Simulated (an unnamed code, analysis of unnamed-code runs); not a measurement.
# Charge state 0 of SiV (split vacancy) in C (Fd-3m)

One charge state (0) of a complex in C (Fd-3m), run in a cell of 250 host atoms with 2 C taken out and 1 Si put in.

Method: plane-wave PAW DFT, PBE; relaxation and single points of a defect supercell, in the unnamed code.

## Step 1: Set-up

The cell holds 249 atoms: 248 C and 1 Si. Cell: a = 12.627 Å, b = 12.627 Å, c = 12.627 Å, α = 60.0°, β = 60.0°, γ = 60.0°. It derives from C (space group Fd-3m). Nearest the centre at fractional (0.425, 0.425, 0.425): Si249 at 0.00 Å, C76 at 1.95 Å, C116 at 1.95 Å, C124 at 1.95 Å, C133 at 1.95 Å, C173 at 1.95 Å, C125 at 1.95 Å, C77 at 2.64 Å.

Known beforehand: the electronic dielectric constant, 5.85, and the static one, 5.85, from a response run on this crystal (DFPT, PBE) at that run's own cell.

The cell's shortest repeat is 12.6 Å.

Spin is on, and the cell's moment is fixed at 2 μB.

## Step 2: Relaxation, PBE

Each atom starts 0.05 Å or so off its site in a random direction: a symmetric start keeps its symmetry, and would miss off-centre moves and Jahn–Teller distortions. Forces are taken at the zone centre alone. The moment is locked at 2 μB to get this spin state; other moments, where tried, are runs of their own.

q0_M2.relax_smeared/input.yaml reads:

```yaml
crystal:
  lattice:
    - [0.0, 1.78578118, 1.78578118]
    - [1.78578118, 0.0, 1.78578118]
    - [1.78578118, 1.78578118, 0.0]
  atoms:
    - { symbol: C, position: [0.0, 0.0, 0.0] }
    - { symbol: C, position: [0.25, 0.25, 0.25] }
  supercell: [5, 5, 5]
  defects:
    - { vacancy: 125 }
    - { vacancy: 124 }
    - { interstitial: { symbol: Si, position: [0.425, 0.425, 0.425] } }
basis:
  ecutwfc: 420
  xc_grid: 2
hamiltonian:
  xc: pbe
kpoints:
  mp_grid: { grid: [1, 1, 1] }
magnetization:
  spin_polarized: true
  initial_magnetization: 2
  spin_locking: { lock_magnetization: hard }
scf:
  occupations: { method: fermi_dirac, width: 0.01 }
  max_iter: 100
output:
  forces: true
  charged_corrections:
    epsilon: 5.85
    static_epsilon: 5.85
    defect_position: [0.425, 0.425, 0.425]
relax:
  f_tol: 0.01
  max_steps: 80
  random_displacement: { amplitude: 0.05, seed: 7 }
checkpoint:
  write: "../q0_M2.relax_smeared.run"
  compress: false
  write_wavefunctions: true
  write_every: 100000
```

Started as:

```sh
$ dft run input.yaml --threads 4 --pin off --max-ram 18841MiB --backend cpu --events-out ev --progress --plain --runs-dir out
```

Numbers of over 12 decimals in the logs are rounded to 6 here.

Log:

```text
[... repeated set-up lines and file paths are left out, and long positions are rounded to six places ...]
Engine: dft, aarch64-unknown-linux-gnu
Pseudopotentials: kind: paw
Pseudopotential: C, paw, valence charge 4, recommended cutoff 420 eV (normal), C.paw
Pseudopotential: Si, paw, valence charge 4, recommended cutoff 420 eV (normal), Si.paw
Functional definition: PBE
  parameter kappa = 0.804
  parameter beta = 0.066725
  exchange = pbe_x(kappa = kappa, mu = beta*pi^2/3)
  correlation = pbe_c(beta = beta)
Crystal: 249 atoms, lattice volume = 1423.720 Å³
Basis set: ecut = 420 eV, 27725 PW (Γ), exchange–correlation on 180×180×180 points (8 copies of the dense FFT grid, shifted against one another)
Bands: 748, of which v1, the nominal top of the filled ones, is band 498 counted from 1 (497 counted from 0)
Symmetry: 1 space group operations
k-points: 1
Non-local potential: C, projectors of the file, l = 0: 2, l = 1: 2, l = 2: 1
Non-local potential: Si, projectors of the file, l = 0: 2, l = 1: 2, l = 2: 2
PAW form: soft (Blöchl's): semilocal exchange-correlation on the pseudo side does not see the compensation charge
PAW one-centre angular grid: C, 110 points (default); XC on 64 Gauss nodes
PAW one-centre angular grid: Si, 110 points (default); XC on 64 Gauss nodes
Initial density: superposition of atomic densities (chi_scale 0.1, normalization cell, long waves kept (reshape's long-wave potential 0.17 eV rms))
Starting moments: Σ|m| = 2 μB on 249 of 249 sites
Initial wavefunctions: pseudopotential atomic-orbital guess
Functional: x = pbe(κ = 0.804, μ = 0.219515), c = pbe(β = 0.066725)
SCF iter   1: F=—  HF=-62876.777977 eV  |F-HF|=—  |Δ(HF+E_count)|=         —  Δρ=7.07e-2 (↑7.07e-2 ↓6.98e-2)  dr2=2.10e2  dr2_m=3.31e-2  M=2.000 μB ∫|m|=2.001 μB  β_m=0.30  ethr=3.10e-3  ⟨swp⟩=5.0  Hψ=6159  notcnv=0  defer=214
preconditioner: auto → Resta (q_TF=auto, 2.571 Å⁻¹)  ε∞=4.3  [insulator: Δε(μ)=0.271 eV  Ē_g=17.019 eV  σ=0.010 eV  W_gap=1.00  n_scr=410 (ndim 8)  ℏωp=31.1 eV  f_vac=0.000  D(μ)=0.00/eV (n_scr^D=0)  ε∞_Penn≈4.3]
spin=Collinear: Resta preconditioning applied to the charge; magnetization (m = ρ↑ − ρ↓) channel mixes plain (no charge-response kernel on spin).
SCF iter   2: F=—  HF=-62845.684379 eV  |F-HF|=—  |Δ(HF+E_count)|=    3.11e1  Δρ=5.14e-2 (↑5.14e-2 ↓5.09e-2)  dr2=1.09e2  dr2_m=9.98e-2  M=2.000 μB ∫|m|=2.012 μB  β_m=0.65  ethr=3.10e-3  ⟨swp⟩=3.0  Hψ=2734  notcnv=0  defer=484
SCF iter   3: F=—  HF=-62811.496436 eV  |F-HF|=—  |Δ(HF+E_count)|=    3.42e1  Δρ=7.52e-3 (↑5.59e-3 ↓7.52e-3)  dr2=3.99e0  dr2_m=5.40e-2  M=2.000 μB ∫|m|=2.129 μB  β_m=0.60  ethr=3.10e-3  ⟨swp⟩=2.0  Hψ=2024  notcnv=0  defer=484
SCF iter   4: F=—  HF=-62811.279909 eV  |F-HF|=—  |Δ(HF+E_count)|=   2.17e-1  Δρ=2.75e-3 (↑2.70e-3 ↓2.75e-3)  dr2=1.80e-1  dr2_m=1.36e-3  M=2.000 μB ∫|m|=2.138 μB  β_m=0.80  ethr=4.01e-4  ⟨swp⟩=2.5  Hψ=1749  notcnv=0  defer=486
SCF iter   5: F=—  HF=-62811.573624 eV  |F-HF|=—  |Δ(HF+E_count)|=   2.94e-1  Δρ=6.73e-4 (↑6.17e-4 ↓6.73e-4)  dr2=1.84e-2  dr2_m=1.69e-4  M=2.000 μB ∫|m|=2.144 μB  β_m=0.79  ethr=1.81e-5  ⟨swp⟩=3.0  Hψ=2027  notcnv=0  defer=486
SCF iter   6: F=—  HF=-62811.583280 eV  |F-HF|=—  |Δ(HF+E_count)|=   9.66e-3  Δρ=2.24e-4 (↑1.22e-4 ↓2.24e-4)  dr2=2.14e-3  dr2_m=9.10e-5  M=2.000 μB ∫|m|=2.147 μB  β_m=0.77  ethr=1.85e-6  ⟨swp⟩=2.5  Hψ=2021  notcnv=0  defer=486
SCF iter   7: F=—  HF=-62811.585965 eV  |F-HF|=—  |Δ(HF+E_count)|=   2.69e-3  Δρ=5.89e-5 (↑4.22e-5 ↓5.89e-5)  dr2=1.04e-4  dr2_m=6.16e-6  M=2.000 μB ∫|m|=2.148 μB  β_m=0.80  ethr=2.15e-7  ⟨swp⟩=2.0  Hψ=2270  notcnv=0  defer=486
SCF iter   8: F=—  HF=-62811.586051 eV  |F-HF|=—  |Δ(HF+E_count)|=   8.60e-5  Δρ=1.66e-5 (↑1.30e-5 ↓1.66e-5)  dr2=6.89e-6  dr2_m=7.82e-7  M=2.000 μB ∫|m|=2.149 μB  β_m=0.84  ethr=1.05e-8  ⟨swp⟩=2.5  Hψ=2007  notcnv=0  defer=486
SCF iter   9: F=—  HF=-62811.586059 eV  |F-HF|=—  |Δ(HF+E_count)|=   7.82e-6  Δρ=3.07e-6 (↑2.84e-6 ↓3.07e-6)  dr2=3.06e-7  dr2_m=3.25e-8  M=2.000 μB ∫|m|=2.149 μB  β_m=0.83  ethr=2.51e-10  ⟨swp⟩=3.5  Hψ=3501  notcnv=0
SCF iter  10: F=-62811.586059 eV  HF=-62811.586059 eV  |F-HF|=5.41e-9  |Δ(HF+E_count)|=   1.26e-7  Δρ=8.73e-7 (↑8.02e-7 ↓8.73e-7)  dr2=1.71e-8  dr2_m=4.21e-9  M=2.000 μB ∫|m|=2.149 μB  ethr=3.07e-11  ⟨swp⟩=2.5  Hψ=2501  notcnv=0
SCF 1 converged in 10 iterations: F = -62811.586059 eV  dr2 = 1.71e-8
  greatest PAW one-centre occupation: 0.658 electrons in one spin orbital (limit 2), on the C atom at site 75 (counted from 0), in its partial waves of l = 0
relax step   1: F+E_penalty+E_count = -62811.58605879 eV  Δ(F+E_penalty+E_count) = +0.000e0 eV  max|allowed force component| = 3.372e0 eV/Å  Δτ_max = 0.0000 Å  (10 SCF iters, dr2 threshold 2.50e-6 eV, accepted)
[... the SCF cycles and remarks between the steps are left out from here to the last step ...]
relax step   2: F+E_penalty+E_count = -62823.91614934 eV  Δ(F+E_penalty+E_count) = -1.233e1 eV  max|allowed force component| = 1.665e0 eV/Å  Δτ_max = 0.1405 Å  (6 SCF iters, dr2 threshold 1.00e-4 eV, accepted)
relax step   3: F+E_penalty+E_count = -62826.56812174 eV  Δ(F+E_penalty+E_count) = -2.652e0 eV  max|allowed force component| = 2.459e-1 eV/Å  Δτ_max = 0.0620 Å  (6 SCF iters, dr2 threshold 1.00e-4 eV, accepted)
relax step   4: F+E_penalty+E_count = -62826.57923067 eV  Δ(F+E_penalty+E_count) = -1.111e-2 eV  max|allowed force component| = 4.307e-2 eV/Å  Δτ_max = 0.0126 Å  (5 SCF iters, dr2 threshold 3.78e-6 eV, accepted)
relax step   5: F+E_penalty+E_count = -62826.57969260 eV  Δ(F+E_penalty+E_count) = -4.619e-4 eV  max|allowed force component| = 3.827e-3 eV/Å  Δτ_max = 0.0027 Å  (5 SCF iters, dr2 threshold 1.16e-7 eV, accepted)
iter 1 solved again at ethr=1.18e-12 eV; its pass at ethr=3.10e-3 eV (dr2=1.18e-8 eV) is discarded
SCF iter   1: F=—  HF=-62826.579693 eV  |F-HF|=—  |Δ(HF+E_count)|=         —  Δρ=5.60e-7 (↑4.43e-7 ↓5.60e-7)  dr2=1.17e-8  dr2_m=3.50e-10  M=2.000 μB ∫|m|=2.155 μB  β_m=0.30  ethr=1.18e-12  ⟨swp⟩=2.0  Hψ=4509  notcnv=0  defer=486
SCF iter   2: F=-62826.579693 eV  HF=-62826.579693 eV  |F-HF|=7.28e-12  |Δ(HF+E_count)|=  4.87e-10  Δρ=3.92e-7 (↑3.30e-7 ↓3.92e-7)  dr2=5.40e-9  dr2_m=1.56e-10  M=2.000 μB ∫|m|=2.155 μB  ethr=1.18e-12  ⟨swp⟩=2.0  Hψ=1571  notcnv=0
SCF 6 converged in 2 iterations: F = -62826.579693 eV  dr2 = 5.40e-9
relax step   6: F+E_penalty+E_count = -62826.57969260 eV  Δ(F+E_penalty+E_count) = -2.612e-9 eV  max|allowed force component| = 3.827e-3 eV/Å  Δτ_max = 0.0000 Å  (2 SCF iters, accepted)
NSCF: frozen V_eff on 1 k-points
the band table was solved once a step of the walk had ended and its energy, with any forces and stress, was formed, with the checks that follow a solve (6386 applications of the Hamiltonian). They found nothing against the state; [...]
SCF converged after 2 iterations
Magnetization: 2.0000 μB (499.0000 up, 497.0000 down)
Absolute magnetization: 2.1596 μB (∫|ρ↑−ρ↓|, with the PAW one-centre terms)
Spin contamination: 0.0032 ħ² per cell (⟨S²⟩ above its minimum at these occupations)
Per-site moments (μB) at R_I (Å): [(0.000316563, 0.637707), (7.591658884509768e-5, 0.637272), (0.000718579, 0.636831), [... 246 left out ...]
Free energy (F): -62826.579693 eV
Harris-Foulkes:  -62826.579693 eV  (|F-HF|=7.28e-12)
Internal energy: -62826.579693 eV  (E = F + TS)
E sigma→0 (E₀):  -62826.579693 eV
Fermi energy:    13.934581 (↑ 15.577480, ↓ 13.628034) eV
--- Per-component energies (eV) ---
  E_band       = 4292.993917
  E_kinetic    = 22922.050325
  E_local      = -15456.171396  (includes V_loc(G=0)·N_el)
  E_nonlocal   = 6629.547853
  E_hartree    = 3445.152234
  E_xc         = -12130.372401
  E_vxc        = -15037.240919  (∫ρ·V_xc dr)
  E_paw        = -25120.298043  (= ΣΔE_a)
  E_vpaw       = -1655.498533  (= ΣTr[D̂ρ^β])
  E_aug_tail   = 0.002245  (compensation charges beyond the density's cutoff)
  E_ewald      = -43116.490510
  E_smearing   = -0.000000  (= −TS)
  E_closure    = 0.000000  (closes the sum)
  Σ components = -62826.579693   (vs F -62826.579693, Δ=0.00e0)
--- Forces (eV/Å), atoms counted from 1 ---
  atom   1  C      0.00003012     0.00014997     0.00011475
  atom   2  C     -0.00004383    -0.00000234    -0.00000381
  [... 73 atoms left out ...]
  atom  76  C      0.00382726    -0.00069281    -0.00002599
  atom  77  C      0.00065702     0.00126875    -0.00072057
  [... 7 atoms left out ...]
  atom  85  C      0.00039069    -0.00043631     0.00100707
  [... 30 atoms left out ...]
  atom 116  C     -0.00109051     0.00296033    -0.00013116
  [... 7 atoms left out ...]
  atom 124  C      0.00052597     0.00090739     0.00233328
  atom 125  C      0.00150517     0.00093806    -0.00382703
  [... 7 atoms left out ...]
  atom 133  C      0.00009976    -0.00280442     0.00019056
  [... 29 atoms left out ...]
  atom 163  C      0.00023226     0.00005797     0.00016588
  [... 9 atoms left out ...]
  atom 173  C     -0.00250109    -0.00043450     0.00074661
  [... 75 atoms left out ...]
  atom 249  Si    -0.00075049    -0.00028488    -0.00006576
  max |Σ_I F_I| component: 5.69e-6 eV/Å
--- Band table (eV) ---
  k-point 0 ↑: bands = ["-8.1909", "-7.1399", "-7.1358", "-7.1358", [... 740 left out ...] "24.0427", "24.0434", "24.0545", "24.0551"]
  k-point 0 ↓: bands = ["-8.1835", "-7.1354", "-7.1284", "-7.1284", [... 740 left out ...] "24.0505", "24.0505", "24.0624", "24.0624"]
--- Relaxed structure (6 steps of the walk, 6 accepted, 0 SCFs on fresh bases) ---
  F+E_penalty+E_count = -62826.57969260 eV   max|allowed force component| = 3.827e-3 eV/Å
  atoms:
    - { symbol: C, position: [0.000126, 6.555918067890597e-5, 0.000196] }
    - { symbol: C, position: [0.050146, 0.050086, 0.050216] }
    [... 73 atoms left out ...]
    - { symbol: C, position: [0.242638, 0.456097, 0.456227] }
    - { symbol: C, position: [0.196376, 0.400932, 0.603559] }
    [... 7 atoms left out ...]
    - { symbol: C, position: [0.196376, 0.603429, 0.401061] }
    [... 30 atoms left out ...]
    - { symbol: C, position: [0.456160, 0.242576, 0.456231] }
    [... 7 atoms left out ...]
    - { symbol: C, position: [0.456160, 0.456099, 0.242695] }
    - { symbol: C, position: [0.394049, 0.393984, 0.607636] }
    [... 7 atoms left out ...]
    - { symbol: C, position: [0.394047, 0.607512, 0.394114] }
    [... 29 atoms left out ...]
    - { symbol: C, position: [0.603493, 0.196315, 0.401062] }
    [... 9 atoms left out ...]
    - { symbol: C, position: [0.607575, 0.393982, 0.394118] }
    [... 75 atoms left out ...]
    - { symbol: Si, position: [0.425106, 0.425045, 0.425175] }
```

Run time: 5.4 min. Hardware: 4 threads of Arm Neoverse V2, shared host; peak memory 6.3 GiB; 21 min of CPU time.

Relaxation path:

```csv
step,energy less that of the first step (eV),largest force component (eV/Å)
1,0.0000,3.3722
2,-12.3301,1.6653
3,-14.9821,0.2459
4,-14.9932,0.0431
5,-14.9936,0.0038
6,-14.9936,0.0038
```

The atoms that moved most (Å, from the sites as typed, ahead of the random displacement, the mean shift of all atoms taken out):

```csv
atom,dx,dy,dz,length
C124,-0.013,-0.013,0.108,0.110
C173,-0.108,0.013,0.013,0.110
C116,-0.013,0.108,-0.013,0.110
C133,0.013,-0.108,0.013,0.110
C125,0.013,0.013,-0.108,0.110
C76,0.108,-0.013,-0.013,0.110
C115,0.032,0.026,0.032,0.052
C75,0.026,0.032,0.032,0.052
```

The largest force component ends at 0.0038 eV/Å, within the tolerance of 0.01 eV/Å. The energy fell by 14.99 eV, counted from the randomly displaced start.

Neighbours of the ideal centre at the end:

```csv
atom,distance (Å)
Si249,0.003
C124,1.988
C76,1.989
C116,1.989
C133,1.992
C173,1.993
C125,1.993
C131,2.681
C171,2.681
C85,2.681
C163,2.682
C77,2.682
C117,2.682
C132,2.683
C172,2.683
C86,2.683
```

Neighbours of the added atoms: Si249: C125 1.99, C133 1.99, C173 1.99 Å.

(Part 1 of 2 ends here.)

[Logs are printed without paths, hosts, clocks, repeated set-up lines and the standing remarks that a program may print on its own settings, such as how far it seeks lower states.]

[Hosts, paths, dates, database ids (printed as entryN), source tags and the programs' standing remarks are cut or masked in the printed files.]

[A defect's name tells the site on which it was built; relaxed atoms can leave that site.]

[For some hosts the program warned that the k-mesh of the response run may be too coarse for force constants and the static dielectric constant; such warnings are not shown here.]
